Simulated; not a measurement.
**V_Si in Si (Fd-3m), charge +2**

Aim: the structure, spin and electronic states of V_Si in Si (Fd-3m) with charge +2. The model is a cell of 54 host atoms with 1 Si taken out.

Method: plane-wave PAW DFT, PBEsol; relaxation and single points of a defect supercell at fixed charge in a uniform background.

### 1. The structure

The cell holds 53 atoms: 53 Si. Its edges and angles: a = 11.527 Å, b = 11.527 Å, c = 11.527 Å, α = 60.0°, β = 60.0°, γ = 60.0°. It derives from Si (space group Fd-3m). Nearest the centre at fractional (0.500, 0.500, 0.500): Si25 at 2.35 Å, Si21 at 2.35 Å, Si9 at 2.35 Å, Si27 at 2.35 Å, Si39 at 3.84 Å, Si45 at 3.84 Å, Si33 at 3.84 Å, Si31 at 3.84 Å. The cell carries charge +2.

Coordinates:

```xyz
53
Lattice="0.0000 8.1506 8.1506 8.1506 0.0000 8.1506 8.1506 8.1506 0.0000" Properties=species:S:1:pos:R:3 pbc="T T T"
Si    4.0753    4.0753    4.0753
Si    2.7169    2.7169    2.7169
Si    6.7922    6.7922    4.0753
Si    5.4337    5.4337    2.7169
Si    9.5090    9.5090    4.0753
Si    8.1506    8.1506    2.7169
Si    6.7922    4.0753    6.7922
Si    5.4337    2.7169    5.4337
Si    9.5090    6.7922    6.7922
Si    8.1506    5.4337    5.4337
Si   12.2259    9.5090    6.7922
Si   10.8674    8.1506    5.4337
Si    9.5090    4.0753    9.5090
Si    8.1506    2.7169    8.1506
Si   12.2259    6.7922    9.5090
Si   10.8674    5.4337    8.1506
Si   14.9427    9.5090    9.5090
Si   13.5843    8.1506    8.1506
Si    4.0753    6.7922    6.7922
Si    2.7169    5.4337    5.4337
Si    6.7922    9.5090    6.7922
Si    5.4337    8.1506    5.4337
Si    9.5090   12.2259    6.7922
Si    8.1506   10.8674    5.4337
Si    6.7922    6.7922    9.5090
Si    5.4337    5.4337    8.1506
Si    9.5090    9.5090    9.5090
Si   12.2259   12.2259    9.5090
Si   10.8674   10.8674    8.1506
Si    9.5090    6.7922   12.2259
Si    8.1506    5.4337   10.8674
Si   12.2259    9.5090   12.2259
Si   10.8674    8.1506   10.8674
Si   14.9427   12.2259   12.2259
Si   13.5843   10.8674   10.8674
Si    4.0753    9.5090    9.5090
Si    2.7169    8.1506    8.1506
Si    6.7922   12.2259    9.5090
Si    5.4337   10.8674    8.1506
Si    9.5090   14.9427    9.5090
Si    8.1506   13.5843    8.1506
Si    6.7922    9.5090   12.2259
Si    5.4337    8.1506   10.8674
Si    9.5090   12.2259   12.2259
Si    8.1506   10.8674   10.8674
Si   12.2259   14.9427   12.2259
Si   10.8674   13.5843   10.8674
Si    9.5090    9.5090   14.9427
Si    8.1506    8.1506   13.5843
Si   12.2259   12.2259   14.9427
Si   10.8674   10.8674   13.5843
Si   14.9427   14.9427   14.9427
Si   13.5843   13.5843   13.5843
```

Known beforehand: the electronic dielectric constant, 13.29, and the static one, 13.29, computed on the host (DFPT, PBEsol).

The cell's shortest repeat is 11.5 Å.

Spin is on, and the cell's moment is fixed at 2 μB.

### 2. Relaxation, PBEsol

Each atom starts 0.05 Å or so off its site in a random direction: a symmetric start keeps its symmetry, and would miss off-centre moves and Jahn–Teller distortions. Forces are taken at the zone centre alone. The cell holds 2 electrons fewer than the neutral one, with a uniform background that keeps it neutral on the whole. The moment is locked at 2 μB to get this spin state; other moments, where tried, are runs of their own.

qp2_M2.relax/input.yaml reads:

```yaml
crystal:
  lattice:
    - [0.0, 2.71686156, 2.71686156]
    - [2.71686156, 0.0, 2.71686156]
    - [2.71686156, 2.71686156, 0.0]
  atoms:
    - { symbol: Si, position: [0.75, 0.75, 0.75] }
    - { symbol: Si, position: [0.5, 0.5, 0.5] }
  supercell: [3, 3, 3]
  defects: [{ vacancy: 27 }]
total_charge: 2
basis:
  ecutwfc: 420
  xc_grid: 2
hamiltonian:
  xc: pbesol
kpoints:
  mp_grid: { grid: [1, 1, 1] }
magnetization:
  spin_polarized: true
  initial_magnetization: 2
  spin_locking: { lock_magnetization: hard }
scf:
  occupations: { method: fixed }
  max_iter: 60
output:
  forces: true
  charged_corrections: { epsilon: 13.29, static_epsilon: 13.29 }
relax:
  f_tol: 0.02
  max_steps: 80
  random_displacement: { amplitude: 0.05, seed: 6601 }
checkpoint:
  write: "../qp2_M2.relax.run"
  compress: false
  write_wavefunctions: true
  write_every: 100000
```

On the command line:

```
$ dft run input.yaml --threads 4 --pin off --max-ram 6594MiB --backend cpu --events-out ev --progress --plain --runs-dir out
```

Numbers of over 12 decimals in the logs are rounded to 6 here.

What it wrote:

```text
[... repeated set-up lines and file paths are left out, and long positions are rounded to six places ...]
Engine: dft, aarch64-unknown-linux-gnu
Pseudopotentials: kind: paw
Pseudopotential: Si, paw, valence charge 4, recommended cutoff 420 eV (normal), Si.paw
Functional definition: PBEsol
  exchange = pbesol_x
  correlation = pbesol_c
Crystal: 53 atoms, lattice volume = 1082.920 Å³
Basis set: ecut = 420 eV, 21187 PW (Γ), exchange–correlation on 160×160×160 points (8 copies of the dense FFT grid, shifted against one another)
Bands: 159, of which v1, the nominal top of the filled ones, is band 105 counted from 1 (104 counted from 0)
Symmetry: 1 space group operations
k-points: 1
Non-local potential: Si, projectors of the file, l = 0: 2, l = 1: 2, l = 2: 2
PAW form: soft (Blöchl's): semilocal exchange-correlation on the pseudo side does not see the compensation charge
PAW frozen core: Si, regenerated for the run's functional, and the local potential with it (the file was generated under x = pbe(κ = 0.804, μ = 0.219515), c = pbe(β = 0.066725))
PAW one-centre angular grid: Si, 110 points (default); XC on 64 Gauss nodes
Initial density: superposition of atomic densities (chi_scale 0.1, normalization cell)
Starting moments: Σ|m| = 2 μB on 53 of 53 sites
Initial wavefunctions: pseudopotential atomic-orbital guess
Functional: x = pbesol(κ = 0.804, μ = 0.123457), c = pbesol(β = 0.046)
SCF iter   1: F=—  HF=-32939.642785 eV  |F-HF|=—  |Δ(HF+E_count)|=         —  Δρ=2.50e-2 (↑2.50e-2 ↓2.48e-2)  dr2=3.00e1  dr2_m=9.41e-3  M=2.000 μB ∫|m|=2.001 μB  β_m=0.30  ethr=3.10e-3  ⟨swp⟩=4.0  Hψ=1110  notcnv=0  defer=96
preconditioner: auto → Resta (q_TF=auto, 2.076 Å⁻¹)  ε∞=5.8  [insulator: Δε(μ)=0.036 eV  Ē_g=7.437 eV  n_scr=168 (ndim 8)  ℏωp=16.4 eV  f_vac=0.000  ε∞_Penn≈5.8]
spin=Collinear: Resta preconditioning applied to the charge; magnetization (m = ρ↑ − ρ↓) channel mixes plain (no charge-response kernel on spin).
SCF iter   2: F=—  HF=-32935.750343 eV  |F-HF|=—  |Δ(HF+E_count)|=    3.89e0  Δρ=1.84e-2 (↑1.84e-2 ↓1.83e-2)  dr2=1.54e1  dr2_m=8.08e-3  M=2.000 μB ∫|m|=2.004 μB  β_m=0.65  ethr=3.10e-3  ⟨swp⟩=2.0  Hψ=344  notcnv=0  defer=96
SCF iter   3: F=—  HF=-32931.600211 eV  |F-HF|=—  |Δ(HF+E_count)|=    4.15e0  Δρ=2.29e-3 (↑2.29e-3 ↓2.08e-3)  dr2=4.03e-1  dr2_m=2.67e-3  M=2.000 μB ∫|m|=2.114 μB  β_m=0.73  ethr=3.10e-3  ⟨swp⟩=3.0  Hψ=456  notcnv=0  defer=96
SCF iter   4: F=—  HF=-32931.631797 eV  |F-HF|=—  |Δ(HF+E_count)|=   3.16e-2  Δρ=1.36e-3 (↑1.36e-3 ↓8.76e-4)  dr2=1.26e-1  dr2_m=2.43e-3  M=2.000 μB ∫|m|=2.123 μB  β_m=0.73  ethr=1.92e-4  ⟨swp⟩=3.5  Hψ=453  notcnv=0  defer=104
SCF iter   5: F=—  HF=-32931.637476 eV  |F-HF|=—  |Δ(HF+E_count)|=   5.68e-3  Δρ=5.47e-4 (↑5.47e-4 ↓4.46e-4)  dr2=1.46e-2  dr2_m=3.74e-4  M=2.000 μB ∫|m|=2.136 μB  β_m=0.84  ethr=6.00e-5  ⟨swp⟩=3.0  Hψ=344  notcnv=0  defer=104
SCF iter   6: F=—  HF=-32931.647700 eV  |F-HF|=—  |Δ(HF+E_count)|=   1.02e-2  Δρ=4.55e-4 (↑4.55e-4 ↓1.93e-4)  dr2=1.49e-2  dr2_m=3.65e-4  M=2.000 μB ∫|m|=2.145 μB  β_m=0.72  ethr=6.94e-6  ⟨swp⟩=2.5  Hψ=401  notcnv=0  defer=104
SCF iter   7: F=—  HF=-32931.647479 eV  |F-HF|=—  |Δ(HF+E_count)|=   2.21e-4  Δρ=8.16e-5 (↑8.16e-5 ↓6.92e-5)  dr2=2.49e-4  dr2_m=2.34e-5  M=2.000 μB ∫|m|=2.149 μB  β_m=0.79  ethr=6.94e-6  ⟨swp⟩=2.0  Hψ=284  notcnv=0  defer=104
SCF iter   8: F=—  HF=-32931.648119 eV  |F-HF|=—  |Δ(HF+E_count)|=   6.40e-4  Δρ=4.08e-5 (↑4.08e-5 ↓2.38e-5)  dr2=3.18e-5  dr2_m=7.26e-6  M=2.000 μB ∫|m|=2.152 μB  β_m=0.86  ethr=1.18e-7  ⟨swp⟩=2.0  Hψ=528  notcnv=0  defer=98
SCF iter   9: F=—  HF=-32931.648147 eV  |F-HF|=—  |Δ(HF+E_count)|=   2.79e-5  Δρ=2.73e-5 (↑2.73e-5 ↓1.06e-5)  dr2=1.88e-5  dr2_m=2.94e-6  M=2.000 μB ∫|m|=2.155 μB  β_m=0.93  ethr=4.76e-9  ⟨swp⟩=4.0  Hψ=869  notcnv=0
SCF iter  10: F=—  HF=-32931.648154 eV  |F-HF|=—  |Δ(HF+E_count)|=   7.26e-6  Δρ=1.45e-5 (↑1.45e-5 ↓3.82e-6)  dr2=5.76e-6  dr2_m=6.67e-7  M=2.000 μB ∫|m|=2.156 μB  β_m=0.96  ethr=4.76e-9  ⟨swp⟩=2.0  Hψ=931  notcnv=0
SCF iter  11: F=—  HF=-32931.648156 eV  |F-HF|=—  |Δ(HF+E_count)|=   1.78e-6  Δρ=5.03e-6 (↑5.03e-6 ↓3.13e-6)  dr2=9.11e-7  dr2_m=1.17e-7  M=2.000 μB ∫|m|=2.156 μB  β_m=0.98  ethr=2.74e-9  ⟨swp⟩=3.5  Hψ=777  notcnv=0
SCF iter  12: F=—  HF=-32931.648156 eV  |F-HF|=—  |Δ(HF+E_count)|=   1.89e-7  Δρ=3.02e-6 (↑3.02e-6 ↓1.29e-6)  dr2=2.58e-7  dr2_m=3.68e-8  M=2.000 μB ∫|m|=2.156 μB  β_m=0.99  ethr=4.34e-10  ⟨swp⟩=3.0  Hψ=656  notcnv=0
SCF iter  13: F=-32931.648156 eV  HF=-32931.648156 eV  |F-HF|=5.45e-8  |Δ(HF+E_count)|=   1.04e-7  Δρ=1.45e-6 (↑1.45e-6 ↓7.49e-7)  dr2=8.59e-8  dr2_m=8.97e-9  M=2.000 μB ∫|m|=2.157 μB  ethr=1.23e-10  ⟨swp⟩=3.0  Hψ=618  notcnv=0
SCF 1 converged in 13 iterations: F = -32931.648156 eV  dr2 = 8.59e-8
  greatest PAW one-centre occupation: 0.662 electrons in one spin orbital (limit 2), on the Si atom at site 8 (counted from 0), in its partial waves of l = 0
relax step   1: F+E_penalty+E_count = -32931.64815579 eV  Δ(F+E_penalty+E_count) = +0.000e0 eV  max|allowed force component| = 9.534e-1 eV/Å  Δτ_max = 0.0000 Å  (13 SCF iters, dr2 threshold 1.00e-5 eV, accepted)
[... the SCF cycles and remarks between the steps are left out from here to the last step ...]
relax step   2: F+E_penalty+E_count = -32932.53473976 eV  Δ(F+E_penalty+E_count) = -8.866e-1 eV  max|allowed force component| = 4.264e-1 eV/Å  Δτ_max = 0.1405 Å  (9 SCF iters, dr2 threshold 5.68e-5 eV, accepted)
relax step   3: F+E_penalty+E_count = -32932.67652536 eV  Δ(F+E_penalty+E_count) = -1.418e-1 eV  max|allowed force component| = 1.890e-1 eV/Å  Δτ_max = 0.2000 Å  (8 SCF iters, dr2 threshold 1.14e-5 eV, accepted)
relax step   4: F+E_penalty+E_count = -32932.73093462 eV  Δ(F+E_penalty+E_count) = -5.441e-2 eV  max|allowed force component| = 1.295e-1 eV/Å  Δτ_max = 0.1895 Å  (7 SCF iters, dr2 threshold 7.02e-6 eV, accepted)
relax step   5: F+E_penalty+E_count = -32932.74630726 eV  Δ(F+E_penalty+E_count) = -1.537e-2 eV  max|allowed force component| = 9.544e-2 eV/Å  Δτ_max = 0.1314 Å  (7 SCF iters, dr2 threshold 3.29e-6 eV, accepted)
relax step   6: F+E_penalty+E_count = -32932.75222752 eV  Δ(F+E_penalty+E_count) = -5.920e-3 eV  max|allowed force component| = 3.555e-2 eV/Å  Δτ_max = 0.0574 Å  (6 SCF iters, dr2 threshold 4.27e-6 eV, accepted)
relax step   7: F+E_penalty+E_count = -32932.74539416 eV  Δ(F+E_penalty+E_count) = +6.833e-3 eV  max|allowed force component| = 6.353e-2 eV/Å  Δτ_max = 0.0469 Å  (8 SCF iters, rejected (line search))
relax step   8: F+E_penalty+E_count = -32932.75395833 eV  Δ(F+E_penalty+E_count) = -1.731e-3 eV  max|allowed force component| = 2.504e-2 eV/Å  Δτ_max = 0.0115 Å  (8 SCF iters, accepted)
relax step   9: F+E_penalty+E_count = -32932.75359870 eV  Δ(F+E_penalty+E_count) = +3.596e-4 eV  max|allowed force component| = 3.668e-2 eV/Å  Δτ_max = 0.0147 Å  (6 SCF iters, rejected (line search))
SCF iter   1: F=—  HF=-32932.754094 eV  |F-HF|=—  |Δ(HF+E_count)|=         —  Δρ=1.11e-4 (↑1.09e-4 ↓1.11e-4)  dr2=7.66e-4  dr2_m=1.55e-6  M=2.000 μB ∫|m|=2.092 μB  β_m=0.30  ethr=3.18e-6  ⟨swp⟩=5.0  Hψ=836  notcnv=0  defer=104
SCF iter   2: F=—  HF=-32932.753978 eV  |F-HF|=—  |Δ(HF+E_count)|=   1.16e-4  Δρ=7.69e-5 (↑7.57e-5 ↓7.69e-5)  dr2=2.88e-4  dr2_m=8.47e-7  M=2.000 μB ∫|m|=2.092 μB  β_m=0.57  ethr=3.65e-7  ⟨swp⟩=1.0  Hψ=334  notcnv=0  defer=104
SCF iter   3: F=—  HF=-32932.753912 eV  |F-HF|=—  |Δ(HF+E_count)|=   6.63e-5  Δρ=1.63e-5 (↑1.61e-5 ↓1.63e-5)  dr2=1.08e-5  dr2_m=7.28e-8  M=2.000 μB ∫|m|=2.092 μB  β_m=0.73  ethr=1.37e-7  ⟨swp⟩=2.0  Hψ=349  notcnv=0  defer=93
SCF iter   4: F=—  HF=-32932.754329 eV  |F-HF|=—  |Δ(HF+E_count)|=   4.16e-4  Δρ=2.48e-6 (↑2.48e-6 ↓2.28e-6)  dr2=4.23e-7  dr2_m=5.72e-9  M=2.000 μB ∫|m|=2.092 μB  β_m=0.85  ethr=5.14e-9  ⟨swp⟩=2.0  Hψ=389  notcnv=0  defer=93
iter 5 did not close the SCF: its close was put off for a magnetic moment that had not settled (scf_convergence_deferred on its scf_iter line)
SCF iter   5: F=-32932.754329 eV  HF=-32932.754329 eV  |F-HF|=2.22e-8  |Δ(HF+E_count)|=   8.59e-8  Δρ=7.55e-7 (↑7.33e-7 ↓7.55e-7)  dr2=7.07e-8  dr2_m=4.21e-10  M=2.000 μB ∫|m|=2.092 μB  β_m=0.92  ethr=4.76e-11  ⟨swp⟩=4.0  Hψ=878  notcnv=0
SCF iter   6: F=-32932.754329 eV  HF=-32932.754329 eV  |F-HF|=1.37e-9  |Δ(HF+E_count)|=   9.89e-9  Δρ=2.70e-7 (↑2.70e-7 ↓2.45e-7)  dr2=8.23e-9  dr2_m=4.41e-11  M=2.000 μB ∫|m|=2.092 μB  ethr=3.37e-11  ⟨swp⟩=2.0  Hψ=850  notcnv=0
SCF 10 converged in 6 iterations: F = -32932.754329 eV  dr2 = 8.23e-9
relax step  10: F+E_penalty+E_count = -32932.75432879 eV  Δ(F+E_penalty+E_count) = -3.705e-4 eV  max|allowed force component| = 3.402e-3 eV/Å  Δτ_max = 0.0042 Å  (6 SCF iters, accepted)
NSCF: frozen V_eff on 1 k-points
the band table was solved once a step of the walk had ended and its energy, with any forces and stress, was formed, with the checks that follow a solve (1873 applications of the Hamiltonian). They found nothing against the state; [...]
SCF converged after 6 iterations
Stability checked in part: among states of this total moment the steps that led to this state did not find it unstable. No probe was made; neither looks for a lower state of another moment (fixed_total_moment; see scf.lower_state_search)
Magnetization: 2.0000 μB (106.0000 up, 104.0000 down)
Absolute magnetization: 2.0948 μB (∫|ρ↑−ρ↓|, with the PAW one-centre terms)
Spin contamination: 0.0036 ħ² per cell (⟨S²⟩ above its minimum at these occupations)
Per-site moments (μB) at R_I (Å): [(0.021678, 0.967763), (0.010563, 0.965426), (0.015346, 0.965403), [... 50 left out ...]
Free energy (F): -32932.754329 eV
Harris-Foulkes:  -32932.754329 eV  (|F-HF|=1.37e-9)
Internal energy: -32932.754329 eV  (E = F + TS)
E sigma→0 (E₀):  -32932.754329 eV
Fermi energy:    6.080719 (↑ 6.263683, ↓ 5.755343) eV
--- Per-component energies (eV) ---
  E_band       = 207.953289
  E_kinetic    = 2140.075035
  E_local      = -1682.845198  (includes V_loc(G=0)·N_el)
  E_nonlocal   = 1368.353580
  E_hartree    = 485.840683
  E_xc         = -2875.422665
  E_vxc        = -2453.928989  (∫ρ·V_xc dr)
  E_paw        = -26448.469584  (= ΣΔE_a)
  E_vpaw       = -135.383610  (= ΣTr[D̂ρ^β])
  E_aug_tail   = 0.000302  (compensation charges beyond the density's cutoff)
  E_ewald      = -5921.959196
  E_core_change = 1.672715  (= ΣΔE_core)
  E_smearing   = -0.000000  (= −TS)
  E_closure    = -0.000000  (closes the sum)
  E_deformation_potential = 24.631532  (in the stress; not in F)
  Σ components = -32932.754329   (vs F -32932.754329, Δ=0.00e0)
--- Forces (eV/Å), atoms counted from 1 ---
  atom   1  Si    -0.00081830     0.00044522     0.00287522
  atom   2  Si     0.00026220    -0.00011811    -0.00299721
  [... 6 atoms left out ...]
  atom   9  Si     0.00059174     0.00085473    -0.00085150
  [... 2 atoms left out ...]
  atom  12  Si    -0.00209763    -0.00136578     0.00147533
  [... 8 atoms left out ...]
  atom  21  Si     0.00042492    -0.00047334     0.00032287
  atom  22  Si    -0.00026024     0.00240488     0.00057430
  [... 2 atoms left out ...]
  atom  25  Si     0.00099845     0.00018072     0.00086611
  atom  26  Si     0.00219432     0.00171851     0.00101838
  atom  27  Si    -0.00016286    -0.00150727     0.00013780
  [... 1 atom left out ...]
  atom  29  Si    -0.00112980    -0.00093084     0.00104726
  [... 1 atom left out ...]
  atom  31  Si    -0.00313535     0.00072990    -0.00114477
  [... 1 atom left out ...]
  atom  33  Si    -0.00163616     0.00340146    -0.00047397
  [... 20 atoms left out ...]
  max |Σ_I F_I| component: 1.31e-5 eV/Å
--- Charged-cell corrections in eV (Makov–Payne, q = +2.000 e, ε = 13.290) ---
  F (periodic)     = -32932.754329  (uncorrected; the corrections below are reported, never added to it)
  E_corr1          = +0.609487  (monopole, q²α_M/2εL)
  F Makov-Payne    = -32932.144842  (F + E_corr1; no measured alignment; for a localised charge, not one spread in a band: unchecked)
  no potential alignment in this run, which stands beside a crystal: run the host's input off dft write-host-input, and read the two finished runs by dft place-levels (neither reads a slab, a wire or a sheet, whose cell leaves a vacuum)
--- Band table (eV) ---
  k-point 0 ↑: bands = ["-5.9528", "-4.7300", "-4.6212", "-4.6211", [... 151 left out ...] "9.9017", "10.2373", "10.3319", "10.3322"]
  k-point 0 ↓: bands = ["-5.9128", "-4.6562", "-4.5875", "-4.5873", [... 151 left out ...] "9.9297", "10.2785", "10.3929", "10.3931"]
--- Relaxed structure (10 steps of the walk, 8 accepted, 0 SCFs on fresh bases) ---
  F+E_penalty+E_count = -32932.75432879 eV   max|allowed force component| = 3.402e-3 eV/Å
  atoms:
    - { symbol: Si, position: [0.251903, 0.249792, 0.249557] }
    - { symbol: Si, position: [0.170575, 0.165873, 0.165529] }
    [... 6 atoms left out ...]
    - { symbol: Si, position: [0.171664, 0.609885, 0.609625] }
    [... 2 atoms left out ...]
    - { symbol: Si, position: [0.165567, 0.496737, 0.842051] }
    [... 8 atoms left out ...]
    - { symbol: Si, position: [0.590504, 0.236600, 0.586857] }
    - { symbol: Si, position: [0.500340, 0.168191, 0.498912] }
    [... 2 atoms left out ...]
    - { symbol: Si, position: [0.590448, 0.587073, 0.236440] }
    - { symbol: Si, position: [0.500349, 0.499141, 0.167935] }
    - { symbol: Si, position: [0.590491, 0.587094, 0.586857] }
    [... 1 atom left out ...]
    - { symbol: Si, position: [0.500337, 0.499151, 0.833377] }
    [... 1 atom left out ...]
    - { symbol: Si, position: [0.500356, 0.833622, 0.167971] }
    [... 1 atom left out ...]
    - { symbol: Si, position: [0.500351, 0.833635, 0.498882] }
    [... 20 atoms left out ...]
```

Run time: 72 s. Hardware: 4 threads of Arm Neoverse V2, shared host; peak memory 1.4 GiB; 4.7 min of CPU time.

The steps of the relaxation:

```tsv
step	energy less that of the first step (eV)	largest force component (eV/Å)
1	0.0000	0.9534
2	-0.8866	0.4264
3	-1.0284	0.1890
4	-1.0828	0.1295
5	-1.0982	0.0954
6	-1.1041	0.0356
7	-1.0972	0.0635
8	-1.1058	0.0250
9	-1.1054	0.0367
10	-1.1062	0.0034
```

Relaxation steps 7, 9 were tried and not accepted.

The atoms that moved most (Å, from the sites as typed, ahead of the random displacement, the mean shift of all atoms taken out):

```tsv
atom	dx	dy	dz	length
Si9	0.426	-0.426	-0.426	0.737
Si21	-0.086	0.086	-0.054	0.133
Si27	0.054	0.085	0.085	0.132
Si25	-0.085	-0.054	0.085	0.132
Si12	0.039	0.060	-0.039	0.082
Si10	-0.061	-0.039	-0.039	0.082
Si16	0.038	-0.038	0.061	0.082
Si20	-0.023	0.023	0.024	0.041
```

The largest force component ends at 0.0034 eV/Å, within the tolerance of 0.02 eV/Å. The energy fell by 1.11 eV, counted from the randomly displaced start.

The atoms nearest to the centre after the run:

```tsv
atom	distance (Å)
Si21	2.479
Si25	2.481
Si27	2.489
Si9	3.090
Si22	3.829
Si26	3.831
Si24	3.834
Si31	3.836
Si39	3.839
Si43	3.839
Si29	3.840
Si33	3.841
Si45	3.844
Si10	3.894
```

[end of part 1 of 2]

[Logs are printed without paths, hosts, clocks, repeated set-up lines and the standing remarks that a program may print on its own settings, such as how far it seeks lower states.]

[Hosts, paths, dates, database ids (printed as entryN), source tags and the programs' standing remarks are cut or masked in the printed files.]

[A defect's name tells the site on which it was built; relaxed atoms can leave that site.]

[For some hosts the program warned that the k-mesh of the response run may be too coarse for force constants and the static dielectric constant; such warnings are not shown here.]
